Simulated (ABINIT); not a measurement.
# Screened exchange, Coulomb hole and the static COHSEX gap of rock-salt AgCl

COHSEX replaces the energy-dependent self-energy of GW by a static one. It needs no sum over empty states in the self-energy, which makes it attractive for large cells and as a starting point for fuller calculations. Silver chloride is a severe test. Its gap is indirect, from L to Γ, and the valence top at L mixes Cl 3p with the compact Ag 4d shell, while the conduction bottom is an extended s-like state. We ask how the static self-energy divides at these two edges, whether a homogeneous medium reproduces the Coulomb hole, and how near the static gap comes to G₀W₀.

## From GW to a static self-energy

The starting point is

$$\Sigma(\mathbf r,\mathbf r';E)=\frac{i}{2\pi}\int dE'\,e^{i\eta E'}\,G(\mathbf r,\mathbf r';E+E')\,W(\mathbf r,\mathbf r';E').$$

We write the screened interaction as the bare one plus poles at excitation energies $E_s$ with amplitudes $w_s$:

$$W(E)=v+\sum_s\frac{2E_s\,w_s(\mathbf r)w_s^*(\mathbf r')}{E^2-E_s^2}.$$

Closing the contour collects two groups of poles. Those of $G$ give the screened exchange, those of $W$ the Coulomb hole:

$$\Sigma^{SEX}=-\sum_n^{occ}\psi_n(\mathbf r)\psi_n^*(\mathbf r')\,W(\mathbf r,\mathbf r';E-\varepsilon_n),$$

$$\Sigma^{COH}=\sum_n^{all}\psi_n(\mathbf r)\psi_n^*(\mathbf r')\sum_s\frac{w_s(\mathbf r)w_s^*(\mathbf r')}{E-\varepsilon_n-E_s}.$$

The static approximation neglects $E-\varepsilon_n$ against $E_s$. The sum over all states then closes to a delta function, and the hole becomes a local potential:

$$\Sigma^{COH}(\mathbf r)=\tfrac12\left[W(\mathbf r,\mathbf r)-v(\mathbf r,\mathbf r)\right].$$

In a homogeneous medium the Fourier integral of this expression is

$$\Sigma^{COH}_{hom}=-\frac{1}{\pi}\frac{e^2}{4\pi\varepsilon_0}\int_0^\infty dq\left[1-\frac{1}{\varepsilon(q)}\right].$$

For $\varepsilon(q)$ we take a single pole whose strength is fixed by the f-sum rule:

$$\varepsilon(q)=1+\left[\frac{1}{\varepsilon_\infty-1}+\frac{q^2}{q_{TF}^2}+\left(\frac{\hbar^2q^2/2m_0}{\hbar\omega_p}\right)^2\right]^{-1}.$$

It gives $\varepsilon_\infty$ at $q=0$, Thomas-Fermi screening when $\varepsilon_\infty\to\infty$ and $q$ is small, and free recoil at large $q$.

A quasiparticle level to first order in energy is $\varepsilon+Z[\Sigma(\varepsilon)-V^{xc}]$. A static self-energy has no slope, so $Z=1$. Multiplying its correction by a $Z$ from G₀W₀ puts the linear part of the dynamics back. This is a heuristic, since the slope and the static value come from different approximations.

## The two edges of AgCl

| quantity | symbol | value | unit | origin |
| --- | --- | --- | --- | --- |
| volume of the cell | $V$ | 42.63 | Å³ | from the cell |
| valence electrons in the cell: 1 Ag × 1 + 1 Cl × 7 (filled d shells not counted) | $N$ | 8 | – | counted from the periodic table |
| origin of the cell | $\text{cell}$ | relaxed in the database | – | structure |
| k-point mesh of the calculation | $\mathbf{k}$ | 4×4×4 | – | setting of the run |
| cutoff of the screening | $E^\chi$ | 7 | Ha | setting of the run |
| RPA dielectric constant with local fields on this mesh | $\varepsilon_\infty$ | 5.276 | – | computed [1] |
| Kohn-Sham level, valence top | $\varepsilon_v$ | 4.678 | eV | computed [2] |
| exchange-correlation potential, valence top | $V^{xc}_v$ | −21.528 | eV | computed [2] |
| screened exchange, valence top (bare exchange plus its screening) | $\Sigma^{SEX}_v$ | −12.493 | eV | computed [2] |
| whole static self-energy, valence top | $\Sigma^{COHSEX}_v$ | −25.088 | eV | computed [3] |
| Kohn-Sham level, conduction bottom | $\varepsilon_c$ | 5.591 | eV | computed [2] |
| exchange-correlation potential, conduction bottom | $V^{xc}_c$ | −10.854 | eV | computed [2] |
| screened exchange, conduction bottom (bare exchange plus its screening) | $\Sigma^{SEX}_c$ | −3.396 | eV | computed [2] |
| whole static self-energy, conduction bottom | $\Sigma^{COHSEX}_c$ | −12.285 | eV | computed [3] |
| bands in the screening and in the G₀W₀ sums | $N_b$ | 140 | – | setting of the run |
| k-points of the two states (fractional) | $\mathbf{k}_v, \mathbf{k}_c$ | (0.5, 0, 0), (0, 0, 0) | – | computed [4] |
| mean renormalisation factor of the two edges in G₀W₀ | $\bar Z$ | 0.778 | – | computed [4] |

[1] Computed: ABINIT 10.8.3, RPA screening on PBE, plane waves, norm-conserving pseudopotentials.

[2] Computed: ABINIT 10.8.3, one-shot SEX on PBE, plane waves, norm-conserving pseudopotentials.

[3] Computed: ABINIT 10.8.3, one-shot COHSEX on PBE, plane waves, norm-conserving pseudopotentials.

[4] Computed: ABINIT 10.8.3, G0W0 on PBE, plane waves, norm-conserving pseudopotentials.

Constants: $\hbar^2/2m_0$ = 3.81 eV Å²; $e^2/4\pi\varepsilon_0$ = 14.4 eV Å; $E_h$ = 27.211 eV; $a_B$ = 0.52918 Å.

The crystal structure goes back to a Materials Project entry. Subtracting the screened exchange from the whole static self-energy leaves the hole:

$$\Sigma^{COH}_v=-25.088-(-12.493)=-12.60\ \text{eV},$$

$$\Sigma^{COH}_c=-12.285-(-3.396)=-8.889\ \text{eV}.$$

At the valence top the two parts are almost equal. At the conduction bottom the hole supplies nearly three quarters, because an empty s-like state has little exchange with the occupied ones.

## The hole in a homogeneous medium

The density of valence electrons, without the d shell, is

$$n=\frac{N}{V}=\frac{8}{42.63}=0.1877\ \text{Å}^{-3}.$$

The plasma energy follows as

$$\hbar\omega_p=\sqrt{8\pi n\,\frac{e^2}{4\pi\varepsilon_0}\,\frac{\hbar^2}{2m_0}}=\sqrt{4.717\times14.4\times3.81}=16.09\ \text{eV},$$

and, with $3\pi^2n=5.558\ \text{Å}^{-3}$, the Thomas-Fermi wavenumber as

$$q_{TF}=\sqrt{\frac{4(3\pi^2n)^{1/3}}{\pi a_B}}=\sqrt{\frac{4\times5.558^{1/3}}{\pi\times0.52918}}=2.064\ \text{Å}^{-1}.$$

The computed screening extends to

$$q_{\max}=\sqrt{\frac{7\times27.211}{3.81}}=7.07\ \text{Å}^{-1}.$$

We therefore integrate to 7 Å⁻¹ by the midpoint rule, evaluating the integrand at the centres of intervals of 0.5 Å⁻¹.

1 − 1/ε(q) of the single-pole model at the centres of intervals of 0.5 1/Å (from the model's formula):

| q (1/Å) | 1 − 1/ε |
| --- | --- |
| 0.25 | 0.801 |
| 0.75 | 0.723 |
| 1.25 | 0.576 |
| 1.75 | 0.403 |
| 2.25 | 0.259 |
| 2.75 | 0.161 |
| 3.25 | 0.100 |
| 3.75 | 0.0640 |
| 4.25 | 0.0420 |
| 4.75 | 0.0290 |
| 5.25 | 0.0200 |
| 5.75 | 0.0140 |
| 6.25 | 0.0100 |
| 6.75 | 0.00800 |

The second column adds up to 3.21, so that

$$\Sigma^{COH}_{hom}=-\frac{14.4}{\pi}\times3.21\times0.5=-7.36\ \text{eV}.$$

This value is the same for every state, so it cannot change a gap.

## The gap

The Kohn-Sham gap is $5.591-4.678=0.913$ eV. Replacing $V^{xc}$ by the static self-energy at each edge gives

$$E_g^{COHSEX}=0.913+(-12.285+10.854)-(-25.088+21.528)=3.042\ \text{eV}.$$

The difference between the Coulomb holes contributes

$$\Delta^{COH}=-8.889-(-12.60)=3.711\ \text{eV}.$$

This exceeds the gap itself. With equal holes at both edges the gap would be about −0.7 eV, with the conduction bottom below the valence top. The static gap of AgCl thus rests on a local-field effect: the hole is deeper where the density is high.

Scaling the correction by $\bar Z$ gives

$$E_g^{Z}=0.913+0.778\times(3.042-0.913)=2.569\ \text{eV}.$$

| quantity | this estimate | held against | unit | estimate less reference |
| --- | --- | --- | --- | --- |
| homogeneous Coulomb hole, against the computed one at the valence top | −7.36 | −12.6 (a) | eV | +5.24 (+42 %) |
| the same, against the conduction bottom | −7.36 | −8.89 (a) | eV | +1.53 (+17.2 %) |
| COHSEX gap, against G₀W₀ with full frequency dependence | 3.042 | 2.122 (b) | eV | +0.920 (+43 %) |
| Z-scaled gap, against the same | 2.569 | 2.122 (b) | eV | +0.447 (+21 %) |

(a) Full calculation, as in [3].

(b) Full calculation, as in [4].

## Reading the misses

All references here are computed, on the same coarse mesh as the estimates. The homogeneous hole is too shallow by 1.53 eV at the conduction bottom and by 5.24 eV at the valence top. The mean density is a tolerable description for the extended conduction state and a poor one for the more compact valence state. The d character accounts for only a small part of the miss: in the full calculation the Cl 3p states at Γ, where symmetry forbids mixing with 4d, have a hole only about 1 eV shallower than the valence top at L.

The COHSEX gap exceeds G₀W₀ by 0.920 eV. Scaling by $\bar Z$ removes about half of this and leaves 0.447 eV, although $\bar Z$ was taken from the very G₀W₀ calculation it is tested against. About 0.3 eV of what remains comes from the difference in value between the static self-energy and that of G₀W₀. The rest arises because one mean factor stands for two unequal ones: in the full calculation $Z$ is smaller at the valence top, where the static correction is larger.

The derivation indicates the size of the static error. An intermediate state with recoil energy $T_q=\hbar^2q^2/2m_0$ changes the denominator of the hole from $E_q$ to $E_q+T_q$, where $E_q$ is the pole energy at $q$. At large $q$ the two energies become equal, and the static hole is twice too deep. Terms beyond about 2 Å⁻¹, where recoil overtakes the plasma energy, make up a fifth of the sum in the table. Correcting them alone takes roughly a tenth off the hole, and the longer wavelengths add to this. Each tenth off both computed holes lowers the gap by about 0.4 eV. The full calculation confirms the direction: at the Kohn-Sham energies the static self-energy lies deeper than that of G₀W₀ by about 2.3 eV at the valence top and 1.8 eV at the conduction bottom. Before any factor $Z$, this widens the gap by about 0.5 eV. Part of the difference belongs to the band sum of the reference.

The reference tends to err in the opposite direction. Its Coulomb hole is summed over 140 bands, whereas COHSEX uses closure. A truncated sum leaves the hole too shallow, most of all for d-like states, so the G₀W₀ gap tends to be too small.

## The limiting inputs

For the homogeneous hole the limiting input is the density. At fixed $\varepsilon_\infty$, $n$ enters only through $q_{TF}\propto n^{1/6}$ and the recoil wavenumber, which varies as $\omega_p^{1/2}\propto n^{1/4}$. The depth therefore grows with a power between 1/6 and 1/4. Counting the ten d electrons would slightly more than double $n$ and deepen the hole by roughly 1 to 1.7 eV. That is comparable to the miss at the conduction bottom, but at most a third of what the valence top requires. The dielectric constant matters less: if the coarse mesh overstates it by a fifth, the hole changes by less than about 5 %.

For the gap the limiting input is the hole at the valence top, which enters one to one in COHSEX and with the factor $\bar Z$ after scaling. One per cent of its depth moves the COHSEX gap by about 0.13 eV, so the whole excess over G₀W₀ corresponds to only 7 % of that hole. An error of 0.05 in $\bar Z$ moves the scaled gap by about 0.1 eV. For AgCl, then, COHSEX gives the direction of the correction to PBE, but neither version fixes the G₀W₀ gap to better than several tenths of an eV.

Wall times in the study that this comes from, which may hold more runs than are used here (ABINIT, PBE, AgCl, 2 atoms, k-mesh 4×4×4, cutoff 37 Ha), all on 4 MPI ranks of Arm Neoverse V1, shared host:

| run | bands | screening cutoff | frequencies | wall time |
| --- | --- | --- | --- | --- |
| states at fixed density | 148 | – | – | 52 s |
| screening | 140 | 7 Ha | plasmon pole | 47 s |
| one-shot SEX self-energy | 140 | 7 Ha | – | 3.5 s |
| one-shot COHSEX self-energy | 140 | 7 Ha | – | 3.5 s |
| screening | 140 | 7 Ha | – | 95 s |
| G0W0 self-energy | 140 | 7 Ha | contour deformation | 10 s |

Each time is that of one step. Some steps read the files of earlier runs, which need not all be listed here.
